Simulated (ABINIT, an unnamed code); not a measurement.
# KCl (Pm-3m): bands and cutoff in G0W0 with ABINIT, part 2 of 2

Wanted: a converged G0W0 gap of KCl (Pm-3m), or an estimate of the limit.

ABINIT 10.8.3; LDA and many-body steps on it, plane waves. Known limits of the many-body steps: not at the basis limit; coarse k mesh.

So far. Step 3 (Screening, 4×4×4 mesh, 29 bands, screening to 76.2 eV): Local fields lower ε∞ by 15 %. On a Γ-centred mesh this coarse the value itself is usually too large, while a short band sum pulls it down. Step 4 (29 bands, 76.2 eV): The gap on the mesh goes from 4.36 eV to 7.32 eV, a correction of +2.96 eV.

**6. 76 bands, 141.5 eV**

This step: G0W0 on LDA, plane waves, norm-conserving pseudopotentials.

The input, run.abi:

```
acell 3*1.0 Angstrom
rprim 
  3.839196000000 0.000000000000 0.000000000000
  0.000000000000 3.839196000000 0.000000000000
  0.000000000000 0.000000000000 3.839196000000
ntypat 2
znucl 19 17
natom 2
typat 1 2
xred 
  0.000000000000 0.000000000000 0.000000000000
  0.500000000000 0.500000000000 0.500000000000
pp_dirpath "pseudos"
pseudos "K.upf, Cl.upf"
ecut 32
ngkpt 4 4 4
nshiftk 1
shiftk 0 0 0
kptopt 1
chksymbreak 0
istwfk *1
occopt 1
irdwfk 1
optdriver 4
nband 76
gwcalctyp 0
ecutsigx 32
symsigma 1
nkptgw 2
kptgw 
  0.5000000000 0.5000000000 0.0000000000
  0.0000000000 0.0000000000 0.0000000000
bdgw 
  6 10
  6 11
ecuteps 5.2
irdscr 1
ppmodel 1
indata_prefix "in"
outdata_prefix "out"
tmpdata_prefix "tmp"
```

Command:

```
OMP_NUM_THREADS=1 mpirun -n 4 abinit run.abi > log
```

Log:

```text
.Version 10.8.3 of ABINIT. v10.8.2 released Aug 2026.

 Symmetries : space group Pm -3 m (#221); Bravais cP (primitive cubic)
[... echo of the input left out ...]
== DATASET  1 ==================================================================
-   mpi_nproc: 4, omp_nthreads: 1 (-1 if OMP is not activated)

--- !DatasetInfo
iteration_state: {dtset: 1, }
dimensions: {natom: 2, nkpt: 10, mband: 76, nsppol: 1, nspinor: 1, nspden: 1, mpw: 3362, }
cutoff_energies: {ecut:  32.0, pawecutdg:  -1.0, }
electrons: {nelect:   1.60000000E+01, charge:   0.00000000E+00, occopt:   1.00000000E+00, tsmear:   1.00000000E-02, }

 SIGMA: Calculation of the GW corrections

 Based on a program developped by R.W. Godby, V. Olevano, G. Onida, and L. Reining.
 Incorporated in ABINIT by V. Olevano, G.-M. Rignanese, and M. Torrent.
.Using double precision arithmetic ; gwpc =  8

[... cell and pseudopotentials left out ...]
--------------------------------------------------------------------------------

 ==== K-mesh for the wavefunctions ====
 Number of points in the irreducible wedge :    10
[... list of points left out ...]
 Together with 48 symmetry operations and time-reversal symmetry
 yields    64 points in the full Brillouin Zone.

 ==== Q-mesh for screening function ====
 Number of points in the irreducible wedge :    10
[... list of points left out ...]
 Together with 48 symmetry operations and time-reversal symmetry
 yields    64 points in the full Brillouin Zone.

 vcoul_init : cutoff-mode = AUXILIARY_FUNCTION
 q-points for optical limit:   1
     1)      0.000010    0.000020    0.000030
 setmesh: FFT mesh size selected  =    40x   40x   40
          total number of points  =        64000

 Number of electrons calculated from density =   16.0000; Expected =   16.0000
[...]
number of omega for Sigma on real axis              0
 max omega for Sigma on real axis  [eV]           0.00
 zcut for avoiding poles [eV]                     0.10

 EPSILON^-1 parameters (SCR file):
 dimension of the eps^-1 matrix on file            203
 dimension of the eps^-1 matrix used               203
 number of plane-waves for wavefunctions          3287
 number of bands                                    76
 number of q-points in IBZ                          10
 number of frequencies                               2
 number of real frequencies                          1
 number of imag frequencies                          1

 matrix elements of self-energy operator (all in [eV])

 Perturbative Calculation

--- !SelfEnergy_ee
iteration_state: {dtset: 1, }
kpoint     : [   0.500,    0.500,    0.000, ]
spin       : 1
KS_gap     :    5.807
QP_gap     :    9.162
Delta_QP_KS:    3.355
data: !SigmaeeData |
     Band     E0 <VxcDFT>   SigX SigC(E0)      Z dSigC/dE  Sig(E)    E-E0       E
        6  -0.527 -13.141 -17.932   2.421   0.799  -0.252 -15.034  -1.893  -2.420
        7  -0.527 -13.141 -17.932   2.421   0.799  -0.252 -15.034  -1.893  -2.420
        8   0.708 -14.212 -18.713   2.283   0.801  -0.249 -15.988  -1.775  -1.067
[...]
--- !SelfEnergy_ee
iteration_state: {dtset: 1, }
kpoint     : [   0.000,    0.000,    0.000, ]
spin       : 1
KS_gap     :    4.575
QP_gap     :    7.637
Delta_QP_KS:    3.062
data: !SigmaeeData |
     Band     E0 <VxcDFT>   SigX SigC(E0)      Z dSigC/dE  Sig(E)    E-E0       E
[...]
10   6.950  -8.940  -3.847  -3.014   0.863  -0.159  -7.147   1.792   8.743
       11   6.950  -8.940  -3.847  -3.014   0.863  -0.159  -7.147   1.792   8.743

== END DATASET(S) ==============================================================
================================================================================

 -outvars: echo values of variables after computation  --------
           etotal      0.0000000000E+00
            nband          76
             nkpt          10
          spgroup         221
 [... the other variables as echoed above ...]

 Calculation completed.
```

This step gave:

- G0W0 gap on the points computed: 7.406 eV
- starting gap on the mesh: 4.364 eV
- k of the valence top: 0.5, 0.5, 0
- k of the conduction bottom: 0, 0, 0
- Z at the valence top: 0.801
- Z at the conduction bottom: 0.86
- least direct G0W0 gap on the computed points: 7.637 eV

Against G0W0 in ABINIT (4×4×4 mesh, 29 bands, screening to 76.2 eV, Godby-Needs plasmon pole), the gap moves by +0.082 eV.

**7. Screening, 4×4×4 mesh, 176 bands, screening to 217.7 eV**

This step: RPA screening on LDA, plane waves, norm-conserving pseudopotentials.

run.abi: that of step 6 with these lines changed.

```diff
@@ -23,17 +23,8 @@
 irdwfk 1
-optdriver 4
-nband 76
-gwcalctyp 0
-ecutsigx 32
-symsigma 1
-nkptgw 2
-kptgw 
-  0.5000000000 0.5000000000 0.0000000000
-  0.0000000000 0.0000000000 0.0000000000
-bdgw 
-  6 10
-  6 11
-ecuteps 5.2
-irdscr 1
-ppmodel 1
+optdriver 3
+nband 176
+ecuteps 8
+inclvkb 2
+awtr 1
+symchi 1
 indata_prefix "in"
```

Log:

```text
.Version 10.8.3 of ABINIT. v10.8.2 released Aug 2026.

 Symmetries : space group Pm -3 m (#221); Bravais cP (primitive cubic)
[... echo of the input left out ...]
== DATASET  1 ==================================================================
-   mpi_nproc: 4, omp_nthreads: 1 (-1 if OMP is not activated)

--- !DatasetInfo
iteration_state: {dtset: 1, }
dimensions: {natom: 2, nkpt: 10, mband: 176, nsppol: 1, nspinor: 1, nspden: 1, mpw: 3362, }
cutoff_energies: {ecut:  32.0, pawecutdg:  -1.0, }
[...]
--------------------------------------------------------------------------------
[... chi0 elements left out ...]
 For q-point:  0.000010 0.000020 0.000030
  dielectric constant =   2.5338
  dielectric constant without local fields =   2.9857

  Average fulfillment of the sum rule on Im[epsilon] for q-point    1 :     79.08  [%]
[... wings left out ...]
  q-point number  2        q = ( 0.250000, 0.000000, 0.000000) [r.l.u.]
--------------------------------------------------------------------------------
[... chi0 elements left out ...]
  Average fulfillment of the sum rule on Im[epsilon] for q-point    2 :     83.24  [%]

 [... 8 further q-points ...]
```

Numbers from this step:

```yaml
eps_infinity_with_local_fields_on_this_mesh_along_the_program_s_q_direction: 2.534
the_same_without_local_fields: 2.986
plasma_frequency: 19.75 eV
plane_waves_in_the_screening_matrix: 437
```

**8. 176 bands, 217.7 eV**

This step: G0W0 on LDA, plane waves, norm-conserving pseudopotentials.

run.abi: that of step 7 with these lines changed.

```diff
@@ -23,8 +23,17 @@
 irdwfk 1
-optdriver 3
+optdriver 4
 nband 176
+gwcalctyp 0
+ecutsigx 32
+symsigma 1
+nkptgw 2
+kptgw 
+  0.5000000000 0.5000000000 0.0000000000
+  0.0000000000 0.0000000000 0.0000000000
+bdgw 
+  6 10
+  6 11
 ecuteps 8
-inclvkb 2
-awtr 1
-symchi 1
+irdscr 1
+ppmodel 1
 indata_prefix "in"
```

Log:

```text
.Version 10.8.3 of ABINIT. v10.8.2 released Aug 2026.

 Symmetries : space group Pm -3 m (#221); Bravais cP (primitive cubic)
[... echo of the input left out ...]
== DATASET  1 ==================================================================
-   mpi_nproc: 4, omp_nthreads: 1 (-1 if OMP is not activated)

--- !DatasetInfo
iteration_state: {dtset: 1, }
dimensions: {natom: 2, nkpt: 10, mband: 176, nsppol: 1, nspinor: 1, nspden: 1, mpw: 3362, }
cutoff_energies: {ecut:  32.0, pawecutdg:  -1.0, }
[...]
Band     E0 <VxcDFT>   SigX SigC(E0)      Z dSigC/dE  Sig(E)    E-E0       E
[...]
10   6.950  -8.940  -3.847  -3.198   0.861  -0.162  -7.309   1.631   8.581
       11   6.950  -8.940  -3.847  -3.198   0.861  -0.162  -7.309   1.631   8.581

== END DATASET(S) ==============================================================
================================================================================

 -outvars: echo values of variables after computation  --------
           etotal      0.0000000000E+00
            nband         176
             nkpt          10
          spgroup         221
 [... the other variables as echoed above ...]

 Calculation completed.
```

Numbers from this step:

| Quantity | Value |
| --- | --- |
| G0W0 gap on the points computed | 7.545 eV |
| starting gap on the mesh | 4.364 eV |
| k of the valence top | 0.5, 0.5, 0 |
| k of the conduction bottom | 0, 0, 0 |
| least direct G0W0 gap on the computed points | 7.767 eV |

Against G0W0 in ABINIT (4×4×4 mesh, 76 bands, screening to 141.5 eV, Godby-Needs plasmon pole), the gap moves by +0.139 eV.

**9. Side by side**

| run | mesh | bands | screening cutoff (eV) | DFT gap (eV) | gap on the mesh (eV) | direct (eV) | ε∞ used |
| --- | --- | --- | --- | --- | --- | --- | --- |
| 29 bands, 76.2 eV | 4×4×4 | 29 | 76.2 | 4.364 | 7.324 | 7.570 | 2.52 |
| 76 bands, 141.5 eV | 4×4×4 | 76 | 141.5 | 4.364 | 7.406 | 7.637 | 2.53 |
| 176 bands, 217.7 eV | 4×4×4 | 176 | 217.7 | 4.364 | 7.545 | 7.767 | 2.53 |

**10. Results**

```
29 bands, 76.2 eV   : 7.324 eV
76 bands, 141.5 eV  : 7.406 eV
176 bands, 217.7 eV : 7.545 eV
known limits        : not at the basis limit; coarse k mesh
```

**Reading.** From the first rung to the last the gap moves by +0.22 eV. The steps are not yet shrinking, so no limit is drawn. In the G0W0 runs levels were corrected at 2 k points alone, so a gap called «on the mesh» is the least over those, and an edge elsewhere would be missed. The 4×4×4 mesh is coarse for this cell, which bears on the long-range parts of exchange and screening.

[Paths, hosts, dates, memory and timing lines, banners, echoed tables and standing remarks are left out of the program output.]

[Logs are printed without paths, hosts, clocks, repeated set-up lines and the standing remarks that a program may print on its own settings, such as how far it seeks lower states.]

[Runs of the session that timed out or met a known fault of the program may be left out.]

[Hosts, paths, dates, database ids (printed as entryN), source tags and the programs' standing remarks are cut or masked in the printed files.]

[G0W0 gaps are taken among the corrected bands and points alone; a level outside them can change the order at an edge.]

[Where the unnamed code stands beside ABINIT at settings called matched, ABINIT's density can come from a denser mesh and the files from another edition; pairs whose starting gaps differed by over 0.03 eV were left out, so agreement reads better than it is.]
